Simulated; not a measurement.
# Magnetic state of MnO2 (Pyrolusite) from several starts

A self-consistent run ends on one state, which hangs on the start. Several orders of MnO2 (Pyrolusite) are therefore started and their energies compared.

Method: LDA; plane-wave spin-polarised DFT, collinear, default PAW files, self-consistent single point.

**What experiment says.**

For MnO2, rutile (bulk crystal), “Local electronic structure of dilute hydrogen in beta-MnO2” (2024, arxiv:2401.02109) quotes earlier work: moment (ordered Mn moment in helical phase) 2.34 μB [Earlier experimental value quoted in discussion; measurement temperature and sample not …].

Report form: the programs' logs are mostly left out.

## Step 1: The starting structure

It takes space group P4_2/mnm (No. 136, tetragonal). Conventional cell: a = 4.398 Å, b = 4.398 Å, c = 2.873 Å, α = 90.00°, β = 90.00°, γ = 90.00°. Mn has 6 O at 1.88 to 1.90 Å nearest. Nearest to O lie 3 Mn at 1.88 to 1.90 Å. Farther neighbours and most contacts between anions are not listed.

As a file:

```cif
data_structure
_symmetry_space_group_name_H-M 'P4_2/mnm'
_symmetry_Int_Tables_number 136
_cell_length_a 4.3983
_cell_length_b 4.3983
_cell_length_c 2.8730
_cell_angle_alpha 90.000
_cell_angle_beta 90.000
_cell_angle_gamma 90.000
_cell_volume 55.58
loop_
_atom_site_label
_atom_site_type_symbol
_atom_site_symmetry_multiplicity
_atom_site_Wyckoff_symbol
_atom_site_fract_x
_atom_site_fract_y
_atom_site_fract_z
_atom_site_occupancy
Mn1 Mn 2 a 0.00000 0.00000 0.00000 1
O1 O 4 f 0.30515 0.30515 0.00000 1
```

## Step 2: Start 1: ferro ++

The first start has every moment pointing the same way.

input.yaml reads:

```yaml
crystal:
  lattice:
    - [4.3983, 0.0, 0.0]
    - [0.0, 4.3983, 0.0]
    - [0.0, 0.0, 2.873]
  atoms:
    - { symbol: Mn, position: [0.0, 0.0, 0.0], spin: 4.5 }
    - { symbol: Mn, position: [0.5, 0.5, 0.5], spin: 4.5 }
    - { symbol: O, position: [0.30515, 0.30515, 0.0] }
    - { symbol: O, position: [0.19485, 0.80515, 0.5] }
    - { symbol: O, position: [0.69485, 0.69485, 0.0] }
    - { symbol: O, position: [0.80515, 0.19485, 0.5] }
magnetization:
  spin_polarized: true
kpoints:
  mp_grid: { grid: [6, 6, 10] }
hamiltonian:
  xc: lda
scf:
  occupations: { method: fermi_dirac, width: 0.02 }
  lower_state_search: "off"
checkpoint:
  write: ground.run
  compress: false
  write_wavefunctions: false
  write_every: 100000
```

Launch:

```bash
$ dft run input.yaml --threads 4 --pin off --max-ram 8192MiB --backend cpu --events-out ev --progress --plain --runs-dir out
```

It took 4.6 s on 4 threads of AMD EPYC 7B13 (Zen 3), shared host; peak memory 0.5 GiB; 13 s of CPU time.

Site moment by atom:

| atom | site moment (μB) |
| --- | --- |
| Mn1 | 2.31 |
| Mn2 | 2.31 |
| O3 | 0.11 |
| O4 | 0.11 |
| O5 | 0.11 |
| O6 | 0.11 |

The run ends ferromagnetic, with moments up to 2.31 μB.

## Step 3: Start 2: antiferro q=(0,0,1/2) +−+−

Wavevectors q are in fractions of the reciprocal vectors of the first cell as typed.

Opposed moments come next; the k mesh has the same density, so that energies compare.

The cell is doubled to 12 atoms to hold this order.

input.yaml, the sections that differ from step 2:

```yaml
crystal:
  lattice:
    - [4.3983, 0.0, 0.0]
    - [0.0, 4.3983, 0.0]
    - [0.0, 0.0, 5.746]
  atoms:
    - { symbol: Mn, position: [0.0, 0.0, 0.0], spin: 4.5 }
    - { symbol: Mn, position: [0.0, 0.0, 0.5], spin: -4.5 }
    - { symbol: Mn, position: [0.5, 0.5, 0.25], spin: 4.5 }
    - { symbol: Mn, position: [0.5, 0.5, 0.75], spin: -4.5 }
    - { symbol: O, position: [0.30515, 0.30515, 0.0] }
    - { symbol: O, position: [0.30515, 0.30515, 0.5] }
    - { symbol: O, position: [0.19485, 0.80515, 0.25] }
    - { symbol: O, position: [0.19485, 0.80515, 0.75] }
    - { symbol: O, position: [0.69485, 0.69485, 0.0] }
    - { symbol: O, position: [0.69485, 0.69485, 0.5] }
    - { symbol: O, position: [0.80515, 0.19485, 0.25] }
    - { symbol: O, position: [0.80515, 0.19485, 0.75] }
kpoints:
  mp_grid: { grid: [6, 6, 5] }
# magnetization, hamiltonian, scf, checkpoint: as in step 2
```

Run time: 6.8 s. Hardware: 4 threads; peak memory 0.67 GiB; 25 s of CPU time.

Site moment by atom:

| atom | site moment (μB) |
| --- | --- |
| Mn1 | 2.12 |
| Mn2 | -2.12 |
| Mn3 | 2.12 |
| Mn4 | -2.12 |
| O5 | -0.01 |
| O6 | 0.01 |
| O7 | -0.01 |
| O8 | 0.01 |
| O9 | -0.01 |
| O10 | 0.01 |
| O11 | -0.01 |
| O12 | 0.01 |

The run ends antiferromagnetic, with moments up to 2.12 μB, 49.3 meV an atom below the first run in free energy.

## Step 4: Start 3: antiferro q=(1/2,1/2,0) +−+−

A self-consistent run from these starting moments shows which magnetic state they lead to.

The cell is doubled to 12 atoms to hold this order.

This run holds the same structure in another cell (a 4.398 → 8.797 Å, b 4.398 → 6.220 Å, c 5.746 → 2.873 Å, γ 90.0 → 45.0°).

input.yaml, the sections that differ from step 3:

```yaml
crystal:
  lattice:
    - [8.7966, 0.0, 0.0]
    - [4.3983, 4.3983, 0.0]
    - [0.0, 0.0, 2.873]
  atoms:
    - { symbol: Mn, position: [0.0, 0.0, 0.0], spin: 4.5 }
    - { symbol: Mn, position: [0.5, 0.0, 0.0], spin: -4.5 }
    - { symbol: Mn, position: [0.0, 0.5, 0.5], spin: 4.5 }
    - { symbol: Mn, position: [0.5, 0.5, 0.5], spin: -4.5 }
    - { symbol: O, position: [0.0, 0.30515, 0.0] }
    - { symbol: O, position: [0.5, 0.30515, 0.0] }
    - { symbol: O, position: [0.69485, 0.80515, 0.5] }
    - { symbol: O, position: [0.19485, 0.80515, 0.5] }
    - { symbol: O, position: [0.0, 0.69485, 0.0] }
    - { symbol: O, position: [0.5, 0.69485, 0.0] }
    - { symbol: O, position: [0.30515, 0.19485, 0.5] }
    - { symbol: O, position: [0.80515, 0.19485, 0.5] }
kpoints:
  mp_grid: { grid: [3, 6, 10] }
# magnetization, hamiltonian, scf, checkpoint: as in step 3
```

It took 7.7 s on 4 threads; peak memory 0.86 GiB.

Site moment by atom:

| atom | site moment (μB) |
| --- | --- |
| Mn1 | 2.14 |
| Mn2 | -2.14 |
| Mn3 | 2.18 |
| Mn4 | -2.18 |
| O5 | 0.08 |
| O6 | -0.08 |
| O7 | -0.05 |
| O8 | 0.05 |
| O9 | 0.08 |
| O10 | -0.08 |
| O11 | -0.05 |
| O12 | 0.05 |

The run ends antiferromagnetic, with moments up to 2.18 μB, 35.2 meV an atom below the first run in free energy.

## Step 5: Order 4, typed as antiferro q=(0,1/2,0) +−+−

This order needs a doubled cell of 12 atoms.

This run holds the same structure in another cell (a 8.797 → 4.398 Å, b 6.220 → 8.797 Å, γ 45.0 → 90.0°).

input.yaml, the sections that differ from step 4:

```yaml
crystal:
  lattice:
    - [4.3983, 0.0, 0.0]
    - [0.0, 8.7966, 0.0]
    - [0.0, 0.0, 2.873]
  atoms:
    - { symbol: Mn, position: [0.0, 0.0, 0.0], spin: 4.5 }
    - { symbol: Mn, position: [0.0, 0.5, 0.0], spin: -4.5 }
    - { symbol: Mn, position: [0.5, 0.25, 0.5], spin: 4.5 }
    - { symbol: Mn, position: [0.5, 0.75, 0.5], spin: -4.5 }
    - { symbol: O, position: [0.30515, 0.152575, 0.0] }
    - { symbol: O, position: [0.30515, 0.652575, 0.0] }
    - { symbol: O, position: [0.19485, 0.402575, 0.5] }
    - { symbol: O, position: [0.19485, 0.902575, 0.5] }
    - { symbol: O, position: [0.69485, 0.347425, 0.0] }
    - { symbol: O, position: [0.69485, 0.847425, 0.0] }
    - { symbol: O, position: [0.80515, 0.097425, 0.5] }
    - { symbol: O, position: [0.80515, 0.597425, 0.5] }
kpoints:
  mp_grid: { grid: [6, 3, 10] }
# magnetization, hamiltonian, scf, checkpoint: as in step 4
```

Wall time 9.8 s (4 threads); peak memory 0.79 GiB; 37 s of CPU time.

The run ends antiferromagnetic, with moments up to 2.19 μB, 33.8 meV an atom below the first run in free energy.

## Step 6: Ranking

Lowest of the starts tried; no proof of the ground state. Ranking, by row:

| typed order | final state | order kept | energy over the lowest (meV an atom) | energy (meV a magnetic atom) | largest moment (μB) | net moment (μB a cell) | atoms |
| --- | --- | --- | --- | --- | --- | --- | --- |
| antiferro q=(0,0,1/2) +-+- | antiferromagnetic | yes | 0 | 0 | 2.124 | 0 | 12 |
| antiferro q=(1/2,1/2,0) +-+- | antiferromagnetic | yes | 14.13 | 42.4 | 2.184 | 0 | 12 |
| antiferro q=(0,1/2,0) +-+- | antiferromagnetic | yes | 15.49 | 46.46 | 2.192 | 0 | 12 |
| ferro ++ | ferromagnetic | yes | 49.31 | 147.9 | 2.312 | 5.902 | 6 |

## Step 7: Do the couplings give these energies?

Couplings from a run on the lowest state (constrained moments), the nearest shells, then any above a tenth of the largest J:

| pair | distance (Å) | mean J (meV) | range within the shell (meV) |
| --- | --- | --- | --- |
| Mn–Mn | 2.87 | -10.5 | 0 |
| Mn–Mn | 3.43 | -5.16 | 1.9 |
| Mn–Mn | 4.40 | -0.380 | 0 |
| Mn–Mn | 5.25 | -0.647 | 0 |
| Mn–Mn | 5.31 | 0.673 | 0.55 |
| Mn–Mn | 5.75 | -0.959 | 0 |
| Mn–Mn | 6.22 | -1.06 | 2.1 |
| Mn–Mn | 6.85 | 0.393 | 0.26 |

With E = −Σ J e·e over ordered pairs, summed pair by pair out to 8.18 Å, the orders cost (meV a magnetic atom):

| typed order | self-consistent | from the couplings |
| --- | --- | --- |
| antiferro q=(0,0,1/2) +-+- | 0.0 | 0.0 |
| antiferro q=(1/2,1/2,0) +-+- | 42.4 | 37.2 |
| antiferro q=(0,1/2,0) +-+- | 46.5 | 41.2 |
| ferro ++ | 147.9 | 87.1 |

## Step 8: Outcome

```json
{
  "lowest state found": "antiferromagnetic (typed antiferro q=(0,0,1/2) +−+−)",
  "largest site moment in that state": "2.12 μB",
  "net moment a cell in that state": "0 μB",
  "next state": "antiferromagnetic, 42.4 meV a magnetic atom higher"
}
```

What this shows: Of the runs that finished, the antiferromagnetic state from the start «antiferro q=(0,0,1/2) +−+−» lies lowest, with moments up to 2.12 μB, 42 meV a magnetic atom below the next, another antiferromagnetic state. A coupling run on the lowest state with moments reads a negative rotation (-53 meV a cell at q = (0.00, 0.00, 0.40) of its cell, a point of a coarse mesh), so another order, collinear or not, may lie lower; for orders in the ranking the self-consistent energies outweigh this reading. The couplings rank the orders as the self-consistent runs do; the largest miss is 60.8 meV, on an order at 148 meV.

Caveats: Only free energies at a smearing of 0.02 eV are compared; with states at the Fermi level the differences shift at zero width. Only 4 distinct collinear end states were compared; further patterns, canted and longer-period orders are not in the ranking. Computed site moments are spin alone, inside a sphere; measured ones hold the orbital part as well. The cell is a database entry; whether it is the phase that this substance takes at low temperature was not checked, so the results belong to this structure alone. The program's own search for lower states was off in the run that this rests on.

Comparison with the measured values:

| quantity | measured | LDA |
| --- | --- | --- |
| moment (Mn) (μB) | 2.34 | 2.12 (-9.2 %) |

Measured values from arxiv:2401.02109 (2024).

**Verdict.** The moment is off by -9.2 %. No cell relaxation is part of this session.

[Logs and program files are shortened in this print: banners, set-up blocks, solver, clock and traceback lines can be left out without a mark of their own.]

[Logs are printed without paths, hosts, clocks, repeated set-up lines and the standing remarks that a program may print on its own settings, such as how far it seeks lower states.]

[Hosts, paths, dates, database ids (printed as entryN), source tags and the programs' standing remarks are cut or masked in the printed files.]

[Where a cell is said to come from a database of computed structures, the database is the Materials Project.]
